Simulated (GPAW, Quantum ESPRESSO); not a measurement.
# Co K-edge XANES of CoO (Fm-3m), part 2 of 3

What does one-electron theory with a core hole give for the Co K edge of CoO (Fm-3m)?

Quantum ESPRESSO 7.5; X-ray absorption near-edge structure, plane-wave PAW PBE, one-electron final states by a Lanczos continued fraction.

So far. Step 2 (The field without a hole): The mesh shows no gap, so the system is treated as a metal and the core electron is put at the Fermi level (neutral cell). Step 3 (Spectrum without a core hole, Co atom 1): Main maxima below 30 eV (height): 14.6 eV (2.48) and 29.4 eV (1.36). A K edge sees empty p states. The first eV above the zero hold little dipole weight, as the lowest empty bands are of d character; the main edge, of 4p character, rises through 0.6 near 8 eV above the zero.

**5. The atom with a core hole**

Level of this step: all-electron atom with a core hole and its PAW potential, PBE, scalar-relativistic (Quantum ESPRESSO).

The frozen core must hold the hole, so the absorber gets a data set of its own.

The input, Co.pbe-n-kjpaw-1sch.ld1.in:

```
&input
   title='Co', zed=27., rel=1, iswitch=3, dft='PBE',
   config='1s1 2s2 2p6 3s2 3p6 4s2 4p0 3d8'
/
&inputp
   file_pseudopw='Co.pbe-n-kjpaw-1sch.UPF', author='',
   lpaw=.true.,
   pseudotype=3,
   lloc=-1,
   rcloc=1.9,
   which_augfun='PSQ',
   rmatch_augfun_nc=.true.,
   nlcc=.true.,
   new_core_ps=.true.,
   rcore=1.2,
   tm=.true.,
   zval=10,
   lgipaw_reconstruction=.true., use_paw_as_gipaw=.true.
/
6
4S  1  0  2.00  0.00  1.30  2.20  0.0
4S  1  0  0.00  6.30  1.30  2.20  0.0
4P  2  1  0.00  0.00  1.30  2.20  0.0
4P  2  1  0.00  6.50  1.30  2.20  0.0
3D  3  2  8.00  0.00  1.30  1.80  0.0
3D  3  2  0.00  -0.20  1.30  1.80  0.0
```

Launch:

```sh
> ld1.x < Co.pbe-n-kjpaw-1sch.ld1.in > Co.pbe-n-kjpaw-1sch.ld1.out
```

The program printed:

```text
     [... banner and references ...]
PAW data will be used for GIPAW calculation
     --------------------------- All-electron run ----------------------------

     Co
     scalar relativistic calculation

     atomic number is 27.00
     dft =PBE   lsd =0 sic =0 latt =0  beta=0.20 tr2=1.0E-14
     Exchange-correlation= PBE
                           (   1   4   3   4   0   0   0)
     mesh =1193 r(mesh) =  99.89935 a.u. xmin = -7.00 dx = 0.01250
     1 Ry =  13.60569312 eV, c = 137.03599908

     n l     nl                  e(Ry)          e(Ha)          e(eV)
     1 0     1S 1( 1.00)      -580.4352      -290.2176     -7897.2233
     2 0     2S 1( 2.00)       -70.4556       -35.2278      -958.5971
     2 1     2P 1( 6.00)       -61.9359       -30.9680      -842.6814
[...]
final scf error:  7.8E-16 reached in  31 iterations

     Etot =   -2217.726884 Ry,   -1108.863442 Ha,  -30173.711421 eV

     Ekin =    2241.462955 Ry,    1120.731477 Ha,   30496.657108 eV
     Encl =   -5458.004882 Ry,   -2729.002441 Ha,  -74259.939486 eV
     Eh   =    1102.541785 Ry,     551.270893 Ha,   15000.845184 eV
     Exc  =    -103.726742 Ry,     -51.863371 Ha,   -1411.274227 eV

     normalization and overlap integrals

     s(1S/1S) =  1.000000  <r> =   0.0555  <r2> =    0.0041  r(max) =   0.0366
     s(1S/2S) = -0.003580
     s(1S/3S) = -0.001323
     s(1S/4S) = -0.000319
     s(2S/2S) =  1.000000  <r> =   0.2485  <r2> =    0.0729  r(max) =   0.2079
[...]
s(2P/2P) =  1.000000  <r> =   0.2160  <r2> =    0.0572  r(max) =   0.1660
     s(2P/3P) = -0.000626
     s(2P/4P) = -0.000094
     s(3S/3S) =  1.000000  <r> =   0.7502  <r2> =    0.6503  r(max) =   0.6483
[...]
Ekin =    2241.462955 Ry,    1120.731477 Ha,   30496.657108 eV
     Encl =   -5458.004882 Ry,   -2729.002441 Ha,  -74259.939486 eV
     Eh   =    1102.541785 Ry,     551.270893 Ha,   15000.845184 eV
     Exc  =    -103.726742 Ry,     -51.863371 Ha,   -1411.274227 eV

     normalization and overlap integrals

[...]
s(2S/4S) = -0.000183
     s(2P/2P) =  1.000000  <r> =   0.2160  <r2> =    0.0572  r(max) =   0.1660
     s(2P/3P) = -0.000626
     s(2P/4P) = -0.000094
     s(3S/3S) =  1.000000  <r> =   0.7502  <r2> =    0.6503  r(max) =   0.6483
     s(3S/4S) = -0.000106
     s(3P/3P) =  1.000000  <r> =   0.7803  <r2> =    0.7192  r(max) =   0.6483
     s(3P/4P) = -0.000057
     s(4S/4S) =  1.000000  <r> =   2.8504  <r2> =    9.5150  r(max) =   2.2629
     s(4P/4P) =  1.000000  <r> =   4.3614  <r2> =   23.1946  r(max) =   3.1714
     s(3D/3D) =  1.000000  <r> =   1.0040  <r2> =    1.3670  r(max) =   0.6245

     ------------------------ End of All-electron run ------------------------

     ---------------------- Testing the pseudopotential ----------------------

     Co
     scalar relativistic calculation

     atomic number is 27.00   valence charge is 10.00
     dft = SLA  PW   PBX  PBC   lsd =0 sic =0 latt =0  beta=0.20 tr2=1.0E-14
     mesh =1193 r(mesh) =  99.89935 xmin = -7.00 dx = 0.01250

     n l     nl             e AE (Ry)        e PS (Ry)    De AE-PS (Ry)
[...]
2 1     4P   1( 0.00)       -0.09379       -0.09379        0.00000
     3 2     3D   1( 8.00)       -0.67522       -0.67523        0.00000

     eps = 6.2E-16  iter =  4

     Etot =   -2217.726884 Ry,   -1108.863442 Ha,  -30173.711421 eV
     Etotps =  -162.708768 Ry,     -81.354384 Ha,   -2213.765562 eV

     Ekin =     149.812739 Ry,      74.906369 Ha,    2038.306148 eV
     Encl =    -283.428178 Ry,    -141.714089 Ha,   -3856.236813 eV
     Ehrt =      74.633408 Ry,      37.316704 Ha,    1015.439241 eV
     Ecxc =    -103.726736 Ry,     -51.863368 Ha,   -1411.274138 eV
     (Ecc =     -15.259462 Ry,      -7.629731 Ha,    -207.615558 eV)

     ---------------------- End of pseudopotential test ----------------------
```

Run time: 0.93 s. Hardware: 1 MPI rank of Intel Xeon 6975P-C (Granite Rapids), shared host; peak memory 0.12 GiB.

Removing the core electron and adding it to the valence shell costs the free atom 7735.8 eV.

**6. Supercell with XCH, Co atom 1**

The holes are 6.0 Å apart. The excited electron is kept in the cell, where it fills the lowest empty states and screens the hole.

The input, scf.in:

```
&control
   calculation='scf', prefix='x', pseudo_dir='../pp', outdir='tmp', tprnfor=.true.
/
&system
   ibrav=0, nat=16, ntyp=4, nbnd=75
   ecutwfc=51, ecutrho=360
   occupations='smearing', smearing='mv', degauss=0.015
   nspin=2
   starting_magnetization(1)=0.30
   starting_magnetization(2)=0.33
   starting_magnetization(3)=-0.33
/
&electrons
   conv_thr=1.6e-07, electron_maxstep=120
   mixing_beta=0.3, mixing_mode='local-TF'
/
ATOMIC_SPECIES
Co0 1.0 Co.pbe-n-kjpaw-1sch.UPF
Co 1.0 Co.pbe-n-kjpaw.UPF
Co2 1.0 Co.pbe-n-kjpaw.UPF
O 1.0 O.pbe-n-kjpaw.UPF
CELL_PARAMETERS angstrom
  -4.26300000 4.26300000 0.00000000
  4.26300000 0.00000000 4.26300000
  0.00000000 4.26300000 -4.26300000
ATOMIC_POSITIONS crystal
Co0  0.00000000 0.00000000 0.00000000
Co   0.00000000 0.00000000 0.50000000
Co   0.50000000 0.00000000 0.00000000
Co   0.50000000 0.00000000 0.50000000
Co2  0.50000000 0.50000000 0.50000000
Co2  0.50000000 0.50000000 0.00000000
Co2  0.00000000 0.50000000 0.50000000
Co2  0.00000000 0.50000000 0.00000000
O    0.25000000 0.75000000 0.25000000
O    0.25000000 0.75000000 0.75000000
O    0.75000000 0.75000000 0.25000000
O    0.75000000 0.75000000 0.75000000
O    0.75000000 0.25000000 0.75000000
O    0.75000000 0.25000000 0.25000000
O    0.25000000 0.25000000 0.75000000
O    0.25000000 0.25000000 0.25000000
K_POINTS automatic
5 5 5 0 0 0
```

Launch:

```sh
> OMP_NUM_THREADS=1 mpirun --oversubscribe --bind-to none -np 4 pw.x -nk 4 -in scf.in > scf.out
```

The program printed:

```text
     [... banner and references ...]
[banner, memory and clock lines left out]
using ibrav=0 with symmetry is DISCOURAGED, use correct ibrav instead

     G-vector sticks info

     bravais-lattice index     =            0
     lattice parameter (alat)  =      11.3928  a.u.
     unit-cell volume          =    1045.6169 (a.u.)^3
     number of atoms/cell      =           16
     number of atomic types    =            4
     number of electrons       =       121.00
     number of Kohn-Sham states=           75
     kinetic-energy cutoff     =      51.0000  Ry
     charge density cutoff     =     360.0000  Ry
     scf convergence threshold =      1.6E-07
     mixing beta               =       0.3000
     number of iterations used =            8  local-TF  mixing
     Exchange-correlation= SLA  PW   PBX  PBC
                           (   1   4   3   4   0   0   0)

     celldm(1)=  11.392767  celldm(2)=   0.000000  celldm(3)=   0.000000
     celldm(4)=   0.000000  celldm(5)=   0.000000  celldm(6)=   0.000000

     crystal axes: (cart. coord. in units of alat)
               a(1) = (  -0.707107   0.707107   0.000000 )
               a(2) = (   0.707107   0.000000   0.707107 )
               a(3) = (   0.000000   0.707107  -0.707107 )

     reciprocal axes: (cart. coord. in units 2 pi/alat)
               b(1) = ( -0.707107  0.707107  0.707107 )
               b(2) = (  0.707107  0.707107  0.707107 )
               b(3) = (  0.707107  0.707107 -0.707107 )

     PseudoPot. #1 for Co:     Pseudo is Projector augmented-wave + core cor, Zval = 10.0

[...]
10.6507  11.0766  11.2416  11.2430  11.2430  11.4581  11.4727  11.4727
    12.3100  13.0840  13.0840  13.1320  13.1320  13.1494  13.2419  13.2419
    13.2509  16.2688  16.3015

     [... bands of 37 further k-points ...]

     the Fermi energy is    11.1961 ev

!    total energy              =   -1630.50734641 Ry
     total all-electron energy =    -22930.206314 Ry
     estimated scf accuracy    <       0.00000007 Ry
     smearing contrib. (-TS)   =       0.00309220 Ry
     internal energy E=F+TS    =   -1630.51043861 Ry

     The total energy is F=E-TS. E is the sum of the following terms:
     one-electron contribution =     -67.93842689 Ry
     hartree contribution      =     174.25187558 Ry
     xc contribution           =    -323.10616549 Ry
     ewald contribution        =    -661.73304322 Ry
     one-center paw contrib.   =    -751.98467860 Ry

     total magnetization       =    -0.93 Bohr mag/cell
     absolute magnetization    =    19.50 Bohr mag/cell

     convergence has been achieved in  30 iterations

     Forces acting on atoms (cartesian axes, Ry/au):

     atom    1 type  1   force =    -0.00000000   -0.00000000    0.00000000
     atom    2 type  2   force =    -0.00000000   -0.00000000   -0.00000000
     atom    3 type  2   force =     0.00000000    0.00000000    0.00000000
[...]
atom   15 type  4   force =    -0.00172810   -0.00172810   -0.00330752
     atom   16 type  4   force =    -0.00172810   -0.00330752   -0.00172810

     Total force =     0.012155     Total SCF correction =     0.000545

     XML data file, charge density, pseudopotentials, collected wavefunctions

Note: The following floating-point exceptions are signalling: IEEE_DENORMAL
Note: The following floating-point exceptions are signalling: IEEE_DENORMAL
Note: The following floating-point exceptions are signalling: IEEE_DENORMAL
Note: The following floating-point exceptions are signalling: IEEE_DENORMAL
```

It took 4.4 min on 4 MPI ranks; peak memory 0.38 GiB.

Energy with the hole: -311981.350 eV, cores included.

**7. Spectrum with XCH, Co atom 1**

The Lanczos recursion gives the spectrum without computing empty bands; each polarisation needs a run of its own on the full k mesh. xe0 is set between filled and empty states, and states below it are cut, here at the Fermi level, which holds the excited electron. The file of filecore holds the core orbital, taken from the hole-free data set.

The input, xspectra.in:

```
&input_xspectra
   calculation='xanes_dipole', edge='K'
   prefix='x', outdir='tmp', xiabs=1, xe0=11.1961
   xonly_plot=.false., x_save_file='xanes.sav'
   xniter=3000, xcheck_conv=20, xerror=0.005
   xcoordcrys=.false., xepsilon(1)=1, xepsilon(2)=0, xepsilon(3)=0
/
&plot
   xnepoint=413, xemin=-10, xemax=45, terminator=.true., cut_occ_states=.true.
   xgamma=0.4
/
&pseudos
   filecore='../Co.wfc'
/
&cut_occ
   cut_desmooth=0.1, cut_stepl=0.05, cut_stepu=0.05, cut_ierror=1e-5
/
5 5 5 0 0 0
```

Launch:

```sh
> OMP_NUM_THREADS=1 mpirun --oversubscribe --bind-to none -np 4 xspectra.x -nk 4 -in xspectra.in > xspectra.out
```

The program printed:

```text
     [... banner and references ...]
Reading input_file

     calculation: xanes_dipole

     xepsilon  [cartesian coordinates]:   1.000000   0.000000   0.000000

     xonly_plot: FALSE
        => complete calculation: Lanczos + spectrum plot

     filecore (core-wavefunction file): ../Co.wfc

     main plot parameters:
        cut_occ_states: TRUE
        gamma_mode:  constant
        -> using xgamma [eV]:  0.40
        xemin [eV]: -10.00
        xemax [eV]:  45.00
        xnepoint:  413
        xe0 [eV]:  11.196100 (energy zero read in input file)

     WARNING: variable ef_r is obsolete

                      Reading SCF save directory: x.save

     tmp/x.save/

     Exchange-correlation= PBE
                           (   1   4   3   4   0   0   0)

     G-vector sticks info

                           Getting the Fermi energy

     From SCF save directory (spin polarized work):
        ehomo [eV]:   11.5592 (highest occupied level:max of up and down)
        elumo [eV]:   11.5610 (lowest occupied level:min of up and down)
        ef    [eV]:   11.5592

     -> ef (in eV) will be written in x_save_file

                           Energy zero of the spectrum

     -> ef will NOT be used as energy zero of the spectrum
       (because xe0 read in input file)

     G-vector sticks info

     bravais-lattice index     =            0
     lattice parameter (alat)  =      11.3928  a.u.
     unit-cell volume          =    1045.6169 (a.u.)^3
     number of atoms/cell      =           16
     number of atomic types    =            4
     number of electrons       =       121.00
     number of Kohn-Sham states=           75
     kinetic-energy cutoff     =      51.0000  Ry
     charge density cutoff     =     360.0000  Ry
     Exchange-correlation= PBE
                           (   1   4   3   4   0   0   0)

     celldm(1)=  11.392767  celldm(2)=   0.000000  celldm(3)=   0.000000
     celldm(4)=   0.000000  celldm(5)=   0.000000  celldm(6)=   0.000000

     crystal axes: (cart. coord. in units of alat)
               a(1) = (  -0.707107   0.707107   0.000000 )
               a(2) = (   0.707107   0.000000   0.707107 )
               a(3) = (   0.000000   0.707107  -0.707107 )

     reciprocal axes: (cart. coord. in units 2 pi/alat)
               b(1) = ( -0.707107  0.707107  0.707107 )
               b(2) = (  0.707107  0.707107  0.707107 )
               b(3) = (  0.707107  0.707107 -0.707107 )

     PseudoPot. #1 for Co:     Pseudo is Projector augmented-wave + core cor, Zval = 10.0

     PseudoPot. #2 for Co:     Pseudo is Projector augmented-wave + core cor, Zval =  9.0

     PseudoPot. #3 for Co:     Pseudo is Projector augmented-wave + core cor, Zval =  9.0

     ../pp/O.pbe-n-kjpaw.UPF
     Pseudo is Projector augmented-wave + core cor, Zval =  6.0
     Shape of augmentation charge: PSQ
     Using radial grid of 1095 points,  4 beta functions with:
                l(1) =   0
                l(2) =   0
                l(3) =   1
                l(4) =   1
     Q(r) pseudized with 0 coefficients

     atomic species   valence    mass     pseudopotential
     Co0              10.00     1.00000     Co( 1.00)
     Co                9.00     1.00000     Co( 1.00)
     Co2               9.00     1.00000     Co( 1.00)
     O                 6.00     1.00000     O ( 1.00)

     Starting magnetic structure
     atomic species   magnetization
     Co0             0.300
     Co              0.330
     Co2            -0.330
     O               0.000

     12 Sym. Ops., with inversion, found

   Cartesian axes

     site n.     atom                  positions (alat units)
         1        Co0    tau(   1) = (   0.0000000   0.0000000   0.0000000  )
         2        Co     tau(   2) = (   0.0000000   0.3535534  -0.3535534  )
         3        Co     tau(   3) = (  -0.3535534   0.3535534   0.0000000  )
         4        Co     tau(   4) = (  -0.3535534   0.7071068  -0.3535534  )
         5        Co2    tau(   5) = (   0.0000000   0.7071068   0.0000000  )
[...]
16        O      tau(  16) = (   0.0000000   0.3535534   0.0000000  )

     number of k points=   125  Marzari-Vanderbilt smearing, width (Ry)=  0.0150

     Number of k-points >= 100: set verbosity='high' to print them.

     Dense  grid:   120501 G-vectors     FFT dimensions: (  72,  72,  72)

     Smooth grid:    51445 G-vectors     FFT dimensions: (  54,  54,  54)

     The potential is recalculated from file :
     tmp/x.save/charge-density

     Starting wfcs are  104 atomic wfcs
     Checking if some PAW data can be deallocated...

               Reading core wavefunction file for the absorbing atom

     ../Co.wfc successfully read

                              Attributing the PAW radii
                     for the absorbing atom [units: Bohr radius]

        PAW proj 1: r_paw(l= 0)= 3.30  (1.5*r_cut)
        PAW proj 2: r_paw(l= 0)= 3.30  (1.5*r_cut)
        PAW proj 3: r_paw(l= 1)= 3.30  (1.5*r_cut)
        PAW proj 4: r_paw(l= 1)= 3.30  (1.5*r_cut)
        PAW proj 5: r_paw(l= 2)= 2.70  (1.5*r_cut)
        PAW proj 6: r_paw(l= 2)= 2.70  (1.5*r_cut)

        NB: The calculation will not necessary use all these r_paw values.
            - For a edge in the electric-dipole approximation,
              only the r_paw(l=1) values are used.
            - For a K edge in the electric-quadrupole approximation,
              only the r_paw(l=2) values are used.

            - For a L2 or L3 edge in the electric-quadrupole approximation,

              all projectors (s, p and d) are used.

                          Starting XANES calculation
                     in the electric dipole approximation

     Method of calculation based on the Lanczos recursion algorithm
        - STEP 1: Construction of a kpoint-dependent Lanczos basis,
          in which the Hamiltonian is tridiagonal (each 'iter'
          corresponds to the calculation of one more Lanczos vector)
        - STEP 2: Calculation of the cross-section as a continued fraction
          averaged over the k-points.

     ... Begin STEP 1 ...

        Radial transition matrix element(s) used in the calculation of the
        initial vector of the Lanczos basis (|tilde{phi}_abs> normalized)
        | For PAW proj. (l=1) #1: radial matrix element =   0.004235086
        | For PAW proj. (l=1) #2: radial matrix element =   0.008286620

NB: the    63 k-point are not all listed below because npool=  4
        |-------------------------------------------------------------
        ! k-point #     1:  ( 0.0000,  0.0000,  0.0000),  0.0080,   1
        |-------------------------------------------------------------
 okvan= T
        |   Norm of the initial Lanczos vector: 0.60467070E-02
        |   Estimated error at iter     20:   1.01346510
        |   Estimated error at iter     40:   0.55995811
        |   Estimated error at iter     60:   0.18657784
        |   Estimated error at iter     80:   0.54288338
        |   Estimated error at iter    100:   0.22006732
[...]
!   => CONVERGED at iter    140 with error=  0.00342943
        |-------------------------------------------------------------
        ! k-point #     2:  ( 0.1414,  0.1414, -0.1414),  0.0080,   1
        |-------------------------------------------------------------
 okvan= T
        |   Norm of the initial Lanczos vector: 0.60467072E-02
[...]
!   => CONVERGED at iter    440 with error=  0.00312172
        |-------------------------------------------------------------
     [... 60 further k-points ...]
        ! k-point #    63:  ( 0.2828,  0.8485,  0.2828),  0.0080,   1
        |-------------------------------------------------------------
 okvan= T
        |   Norm of the initial Lanczos vector: 0.60467069E-02
[...]
|   Estimated error at iter    480:   0.00719780
        |   Estimated error at iter    500:   0.00521191
        |   Estimated error at iter    520:   0.00691035
        !   => CONVERGED at iter    540 with error=  0.00257931

     Results of STEP 1 successfully written in x_save_file
     x_save_file name:
     ->  xanes.sav
     x_save_file version:  2

     ... End STEP 1 ...

     ... Begin STEP 2 ...

     The spectrum is calculated using the following parameters:
        xe0 [eV]:   11.1961
        the occupied states are elimintate from the spectrum
        xemin [eV]: -10.00
        xemax [eV]:  45.00
        xnepoint:  413
        constant broadening parameter [eV]:    0.400
        Core level energy [eV]:  -7709.
         (from electron binding energy of neutral atoms in X-ray data booklet)

     Cross-section successfully written in xanes.dat

     ... End STEP 2 ...

                                END JOB XSpectra

Note: The following floating-point exceptions are signalling: IEEE_DENORMAL
Note: The following floating-point exceptions are signalling: IEEE_DENORMAL
```

Elapsed: 2.7 min, on 4 MPI ranks; peak memory 0.21 GiB; 11 min of CPU time.

The Co K spectrum, Co atom 1, excited-electron core hole (neutral cell) (energy from the energy zero of the input (xe0, at the border of filled and empty states); intensity scaled to a mean of 1 over the first 20 eV; folded afterwards to Lorentzian half width 0.67 eV up to 4 eV, rising linearly to 1.75 eV at 25 eV; the points at xe0, where the cut of filled states can leave a spike, are interpolated):

| E (eV) | intensity |
| --- | --- |
| -2.0 | 0.05 |
| -1.0 | 0.06 |
| 0.0 | 0.08 |
| 1.0 | 0.12 |
| 2.0 | 0.14 |
| 3.0 | 0.15 |
| 4.0 | 0.23 |
| 5.0 | 0.37 |
| 6.0 | 0.50 |
| 7.0 | 0.58 |
| 8.0 | 0.63 |
| 9.0 | 0.85 |
| 10.0 | 1.28 |
| 11.0 | 1.44 |
| 12.0 | 1.50 |
| 13.0 | 1.79 |
| 14.0 | 2.38 |
| 15.0 | 2.36 |
| 16.0 | 1.79 |
| 17.0 | 1.33 |
| 18.0 | 1.10 |
| 19.0 | 0.99 |
| 20.0 | 0.92 |
| 21.0 | 0.90 |
| 22.0 | 0.87 |
| 23.0 | 0.87 |
| 24.0 | 0.86 |
| 25.0 | 0.86 |
| 26.0 | 0.93 |
| 27.0 | 1.07 |
| 28.0 | 1.25 |
| 29.0 | 1.35 |
| 30.0 | 1.31 |
| 31.0 | 1.15 |
| 32.0 | 0.97 |

Main maxima below 30 eV (height): 14.4 eV (2.50) and 29.2 eV (1.36). 

The total-energy difference is 7736.59 eV. One term is added: -27.88 eV, since the hole is spin-paired here and a spin-polarised one costs that much less in the free atom (computed apart). The photon energy is then 7708.70 eV. The tabulated edge of the element is 7709 eV. The functional leaves an error of a few eV in such absolute values.

(Continued in part 3 of 3.)

[Banner, clock and machine lines of the logs are left out without a mark of their own.]

[Logs are printed without paths, hosts, clocks, repeated set-up lines and the standing remarks that a program may print on its own settings, such as how far it seeks lower states.]

[Hosts, paths, dates, database ids (printed as entryN), source tags and the programs' standing remarks are cut or masked in the printed files.]

[Lists of maxima count a maximum above −3 eV only where it reaches 4 % of the highest in the window and stands out from its surroundings by 2 % of it (1.5 % where it reaches 55 %); shoulders and weaker maxima are passed over, and of the rest the first, up to two pre-edge ones and the few strongest are named.]
